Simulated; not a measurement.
# SiC (F-43m): C_Si, q = −2, part 2 of 2

Wanted: the geometry of C_Si at charge −2 in SiC (F-43m), and the states that it brings. We take a cell of 54 host atoms with 1 Si taken out and 1 C put in.

Plane-wave PAW DFT, r2SCAN; relaxation and single points of a defect supercell at fixed charge in a uniform background.

So far. Step 2 (Geometry, r2SCAN): Among the atoms that came to bonding distance: C18–C35 1.70 Å (from 1.89); C30–C35 1.70 Å (from 1.89); C34–C35 1.70 Å (from 1.89).

### 3. Single point on the relaxed structure

Level of this step: plane-wave PAW DFT, r2SCAN; single point of a charged defect supercell on the structure relaxed with r2SCAN.

This run also reports how far each state near the gap is spread.

Input file qm2.point/input.yaml:

```yaml
crystal:
  checkpoint: "../qm2.relax.run"
  host: checkpoint
total_charge: -2
basis:
  ecutwfc: 500
  xc_grid: 2
hamiltonian:
  xc: r2scan
kpoints:
  mp_grid: { grid: [2, 2, 2], shift: [0.5, 0.5, 0.5] }
scf:
  occupations: { method: fixed }
  max_iter: 60
output:
  forces: true
  eigenvalues: true
  charged_corrections:
    epsilon: 7.01
    static_epsilon: 10.34
    defect_position: [0.333333, 0.666667, 0.666667]
  eigenstates: { localisation: true }
  populations: true
  band_densities: [{ bands: [v1, v1] }, { bands: [c1, c1] }]
  write_density: true
  write_potential: true
  volumetric_format: npy
  elf: true
checkpoint:
  read: "../qm2.relax.run"
  write: "../qm2.point.run"
  compress: false
  write_wavefunctions: false
  write_every: 100000
```

Launch:

```sh
$ dft run input.yaml --threads 4 --pin off --max-ram 7536MiB --backend cpu --events-out ev --progress --plain --runs-dir out
```

Numbers of over 12 decimals in the logs are rounded to 6 here.

Output:

```text
[...]
crystal.checkpoint: the structure is that of <dir>, a `relax` run, at its step 5: its result, under r2scan at a charge of -2 e; 54 atoms read, 0 with a starting moment; crystal.structure_sha256 for this input is
[...]
Crystal: 54 atoms, lattice volume = 558.130 Å³
Basis set: ecut = 500 eV, 14163 PW (Γ), exchange–correlation on 144×144×144 points (8 copies of the dense FFT grid, shifted against one another)
Bands: 163, of which v1, the nominal top of the filled ones, is band 109 counted from 1 (108 counted from 0)
Symmetry: 1 space group operations
[...]
k-points: 4 of 8 (time reversal used)
[...]
SCF iter   1: F=—  HF=-23651.372904 eV  |F-HF|=—  |Δ(HF+E_count)|=         —  Δρ=2.43e-6  dr2=2.86e-8  dr2_τ=9.61e-10  ethr=4.15e-11  ⟨swp⟩=3.0  Hψ=1531  notcnv=0
[...]
SCF iter   2: F=-23651.372904 eV  HF=-23651.372904 eV  |F-HF|=5.07e-9  |Δ(HF+E_count)|=   8.67e-9  Δρ=1.52e-6  dr2=1.17e-8  dr2_τ=2.02e-10  ethr=1.31e-11  ⟨swp⟩=7.0  Hψ=3150  notcnv=0
SCF 1 converged in 2 iterations: F = -23651.372904 eV  dr2 = 1.17e-8
[...]
SCF converged after 2 iterations
Free energy (F): -23651.372904 eV
[...]
Internal energy: -23651.372904 eV  (E = F + TS)
E sigma→0 (E₀):  -23651.372904 eV
Fermi energy:    11.945116 eV
[...]
--- Forces (eV/Å), atoms counted from 1 ---
  atom   1  Si    -0.00185329     0.00264485     0.00230543
  atom   2  C     -0.00151919    -0.00140022    -0.00076097
  [... 2 atoms left out ...]
  atom   5  Si    -0.00224818     0.00128127    -0.00021869
  [... 12 atoms left out ...]
  atom  18  C     -0.00364220     0.00194228     0.01002107
  [... 2 atoms left out ...]
  atom  21  Si    -0.00141252     0.00200613    -0.00142381
  [... 1 atom left out ...]
  atom  23  Si    -0.00158876     0.00507611    -0.00356429
  [... 6 atoms left out ...]
  atom  30  C     -0.00031686    -0.00333514    -0.00305722
  atom  31  Si    -0.00405511    -0.00537979     0.00371890
  [... 2 atoms left out ...]
  atom  34  C      0.01198224     0.00296652    -0.00697173
  atom  35  C     -0.00361025     0.01218580    -0.00147479
  atom  36  C      0.00365916    -0.00748041     0.00398013
  [... 16 atoms left out ...]
  atom  53  Si     0.00319433    -0.00414140    -0.00355157
  [... 1 atom left out ...]
  max |Σ_I F_I| component: 5.05e-3 eV/Å
--- Charged-cell corrections in eV (Makov–Payne, q = -2.000 e, ε = 7.010 of the electrons, 10.340 with the ions) ---
[...]
E_corr1          = +1.441202  (monopole, q²α_M/2εL)
  F Makov-Payne    = n/a  (the rows are of the electrons' constant alone; dft place-levels tells what screens the charge)
[...]
--- Band table (eV) ---
[...]
[... further k-points left out ...]
--- Löwdin populations: 54 sites ---
  site symbol       q [e]
     0     Si      2.9355
     1      C      5.0432
  [... 2 atoms left out ...]
     4     Si      2.9697
  [... 12 atoms left out ...]
    17      C      4.7502
  [... 2 atoms left out ...]
    20     Si      2.9696
  [... 1 atom left out ...]
    22     Si      2.9679
  [... 6 atoms left out ...]
    29      C      4.7501
    30     Si      2.9677
  [... 2 atoms left out ...]
    33      C      4.7503
    34      C      3.9239
    35      C      4.7530
  [... 16 atoms left out ...]
    52     Si      2.9677
  [... 1 atom left out ...]
  spilling = 0.011187 (of n_electrons = 218.000000)
--- Band densities, each state counted as filled ---
  window                                       electrons  max residual (eV)  cut levels
  bands: [v1, v1]                               2.000000             1.1e-9           0
  bands: [c1, c1]                               2.000000             1.8e-5           1
```

Elapsed: 25 s, on 4 threads of Arm Neoverse V1, shared host; peak memory 2.4 GiB.

States next to the filling edge at the first k-point, on the run's own zero (eigenstates.tsv). The participation number counts the atoms that a state is spread over, of 54; bands count from 0.

| spin | band | energy (eV) | occupation | participation | largest share on | share |
| --- | --- | --- | --- | --- | --- | --- |
| both | 103 | 8.492 | 2.00 | 40.0 | C30 | 0.04 |
| both | 104 | 8.595 | 2.00 | 39.7 | C36 | 0.05 |
| both | 105 | 8.596 | 2.00 | 39.7 | C36 | 0.05 |
| both | 106 | 9.136 | 2.00 | 40.2 | C36 | 0.04 |
| both | 107 | 9.137 | 2.00 | 40.2 | C36 | 0.04 |
| both | 108 | 11.945 | 2.00 | 49.2 | C35 | 0.03 |
| both | 109 | 12.041 | 0.00 | 49.9 | Si51 | 0.03 |
| both | 110 | 12.041 | 0.00 | 49.9 | Si21 | 0.03 |
| both | 111 | 12.283 | 0.00 | 36.5 | C35 | 0.08 |
| both | 112 | 12.810 | 0.00 | 50.9 | Si51 | 0.03 |
| both | 113 | 12.810 | 0.00 | 50.9 | Si21 | 0.03 |

Under r2SCAN at the first k-point of a 2×2×2 shifted mesh, the highest filled state is spread over 49 of 54 atoms, and the lowest empty one, 0.10 eV above it, is spread over 50 of 54 atoms.

Valence electrons by atom (Löwdin), nearest atoms first, with the excess over far atoms of the same element, which can also hold differences between inequivalent host sites (the log counts sites from 0):

| atom | distance from the centre (Å) | electrons | excess |
| --- | --- | --- | --- |
| C35 | 0.01 | 3.924 | -1.112 |
| C36 | 1.69 | 4.753 | -0.283 |
| C34 | 1.70 | 4.750 | -0.286 |
| C18 | 1.70 | 4.750 | -0.286 |
| C30 | 1.71 | 4.750 | -0.286 |
| Si23 | 3.04 | 2.968 | 0.029 |
| Si53 | 3.04 | 2.968 | 0.029 |
| Si21 | 3.04 | 2.970 | 0.031 |

Smooth density of the highest filled band in the ac plane at fractional y = 0.667, through the centre, with atoms of Si and C within 0.45 Å of it.

Ten steps, logarithmic in the rise over the least value, from '0' (0.10 × 1e-2 Å⁻³) to '9' (1.77 × 1e-2 Å⁻³), each cell a mean:
```
24777787615666777425666776
53677788743677777635677777
52577777752467777644567777
53567666554456776654566776
54566555445555676555555676
53565356644554466545544566
31455268875455334335654344
02455479987545663146666653
23666569998645787437777776
53677667887556788636787787
63577766553456778744777777
64467776544566777754677777
54456777655666777654566776
53444566645565577644555566
31344334312443335412555444
02455664104555553125566652
24666777625666777436777776
53677778744677777636777777
64567777753567777644677777
65567777764456676655677777
65566778765555666656677777
54455577765555566555666677
31344335554554434434554345
03566664113555653024555552
```
Columns run along a (9.2 Å), rows up along c (9.2 Å). Atoms in or near the plane, at fractional coordinates: Si at (0.00, 0.00), Si at (0.00, 0.33), Si at (0.00, 0.67), Si at (0.33, 0.00), Si at (0.33, 0.34), C at (0.33, 0.67), Si at (0.67, 0.00), Si at (0.66, 0.34), Si at (0.66, 0.67).

Smooth density of the lowest empty band in the ac plane at fractional y = 0.667, through the centre, with atoms of Si and C within 0.45 Å of it.

Values in units of 1e-2 Å⁻³, 13 rows by 16 columns, each cell a mean:
```
0.2 0.5 0.6 0.5 0.5 0.3 0.5 0.9 0.7 0.5 0.2 0.1 0.4 0.5 0.6 0.6
0.3 0.2 0.3 0.3 0.4 0.5 0.3 0.5 0.9 0.8 0.4 0.1 0.2 0.5 0.8 0.7
0.4 0.5 0.4 0.3 0.6 0.5 0.8 0.6 0.4 0.9 0.6 0.2 0.5 0.4 0.6 0.9
0.2 0.5 0.6 0.3 2.2 3.3 1.0 0.7 0.5 0.3 0.4 0.3 0.8 0.9 0.4 0.5
0.2 0.9 1.0 0.5 0.7 2.7 3.1 0.6 0.5 0.5 0.2 0.3 0.7 0.8 0.5 0.3
0.2 0.4 1.0 1.0 0.6 0.4 0.8 0.4 0.3 0.5 0.4 0.2 0.3 0.6 0.6 0.4
0.4 0.3 0.3 0.9 1.2 0.7 0.5 0.3 0.3 0.5 0.5 0.4 0.4 0.3 0.5 0.5
0.3 0.5 0.4 0.2 0.7 0.7 0.4 0.5 0.3 0.3 0.4 0.3 0.5 0.4 0.3 0.4
0.1 0.4 0.4 0.3 0.2 0.2 0.4 0.6 0.5 0.4 0.2 0.2 0.5 0.4 0.3 0.2
0.2 0.4 0.5 0.5 0.5 0.3 0.4 0.8 0.8 0.8 0.5 0.2 0.5 0.6 0.5 0.4
0.4 0.3 0.4 0.5 0.7 0.8 0.7 0.4 0.5 0.6 0.4 0.2 0.5 0.6 0.6 0.5
0.4 0.5 0.4 0.3 0.6 0.8 0.9 0.5 0.2 0.4 0.4 0.3 0.6 0.5 0.5 0.6
0.2 0.4 0.4 0.3 0.2 0.2 0.3 0.3 0.1 0.1 0.1 0.2 0.3 0.3 0.2 0.2
```
Columns run along a (9.2 Å), rows up along c (9.2 Å). Atoms in or near the plane, at fractional coordinates: Si at (0.00, 0.00), Si at (0.00, 0.33), Si at (0.00, 0.67), Si at (0.33, 0.00), Si at (0.33, 0.34), C at (0.33, 0.67), Si at (0.67, 0.00), Si at (0.66, 0.34), Si at (0.66, 0.67).

Electrostatic potential energy in the ac plane at fractional y = 0.667, through the centre, with atoms of Si and C within 0.45 Å of it. With pseudopotentials it is smooth inside the atoms' cores, unlike the true potential.

Ten even steps from '0' (-53 eV) to '9' (11 eV), each cell a mean:
```
00489984102799973003799962
43589998534799997535799997
87899999987899999888899999
99899999998999999998999999
99778999997789999998799999
78866998897579866788789866
26887884258788841258889741
02699983006999850016999840
01489997203899973004899962
43589999756999997435899997
87899999998999999878899999
99899999997799999998999999
98789988997679988998799989
78778875678778865688789866
36888852137899841158888731
02799962003899850015899830
01589985102699973003899962
43689998644799997545899996
88899999988899999988999999
99899999998999999998999999
98789999998789999998799999
78778876788778876788789866
36888852247889841258889741
02699961004899850015899840
```
Columns run along a (9.2 Å; values clipped at the 3rd and 97th percentile), rows up along c (9.2 Å). Atoms in or near the plane, at fractional coordinates: Si at (0.00, 0.00), Si at (0.00, 0.33), Si at (0.00, 0.67), Si at (0.33, 0.00), Si at (0.33, 0.34), C at (0.33, 0.67), Si at (0.67, 0.00), Si at (0.66, 0.34), Si at (0.66, 0.67).

From the caveats of place-levels on the r2SCAN run of this state at a 2×2×2 shifted mesh, each cut to its opening words:

- charge −2: it parts from the run at its places by a charge that spreads by about 3.6 Å along one vector (1.3 Å or more is wide), by its potential at epsilon 7.01, taken [...]
- charge −2: a band-filling correction moves a carrier to the host's band edge, which changes its energy by -1.954 eV
- charge −2: its alignment with the host at atomic sites is doubtful: the mean over the far sites moves by -0.2282 eV from their farther parts to their nearer, more than [...]

### 4. Results

```
charge                                                                 : −2
total moment                                                           : none, the run has no spin polarisation
energy gained in the first finished relaxation of this state as set up : 2.45 eV, from the randomly displaced start
largest displacement from the ideal sites                              : 0.19 Å
neighbours of C35                                                      : C 1.70, C 1.70, C 1.70, C 1.70, Si 3.04, Si 3.04, Si 3.04, Si 3.04, Si 3.04, Si 3.04, Si 3.04, Si 3.04, Si 3.04, Si 3.05 Å
move of C35 off its site                                               : 0.00 Å
highest filled state at the first k-point                              : spread over 49 of 54 atoms
lowest empty state at the first k-point                                : 0.10 eV above it, spread over 50 of 54 atoms
```

In words: At charge −2 the cell relaxes by 2.45 eV from its start (a figure that depends in part on that start) in its first finished relaxation; after the last one (r2SCAN) atoms stand up to 0.19 Å from the ideal sites; at the first k-point the highest filled state is spread over 49 of 54 atoms and the lowest empty one lies 0.10 eV above it. place-levels (r2SCAN) holds charge −2 at 0 μB (lowest) and 2 μB (0.78 eV over the lowest), and puts (−1/−2) at 1.74 eV (with band filling) (no change of the lowest state) above the valence top, with a gap of 1.71 eV. The energy fell by 2.450 eV from the randomly displaced start; against the sites as typed, C30 ends farthest off, by 0.19 Å, once the mean shift is taken out. Against a neutral run at the same places, place-levels reads the difference in charge as wide (3.64 Å where it is widest against the cell, wide from 1.31 Å); the carrier so read can be that of either run. Under r2SCAN at a 2×2×2 shifted mesh, the place-levels run that reads this state adds a band-filling term of -1.95 eV, which it does where it finds carriers beyond a band edge of the host. Limits: r2SCAN makes the gap too small and tends to spread out bound carriers.

[Logs are printed without paths, hosts, clocks, repeated set-up lines and the standing remarks that a program may print on its own settings, such as how far it seeks lower states.]

[Hosts, paths, dates, database ids (printed as entryN), source tags and the programs' standing remarks are cut or masked in the printed files.]

[A defect's name tells the site on which it was built; relaxed atoms can leave that site.]

[For some hosts the program warned that the k-mesh of the response run may be too coarse for force constants and the static dielectric constant; such warnings are not shown here.]
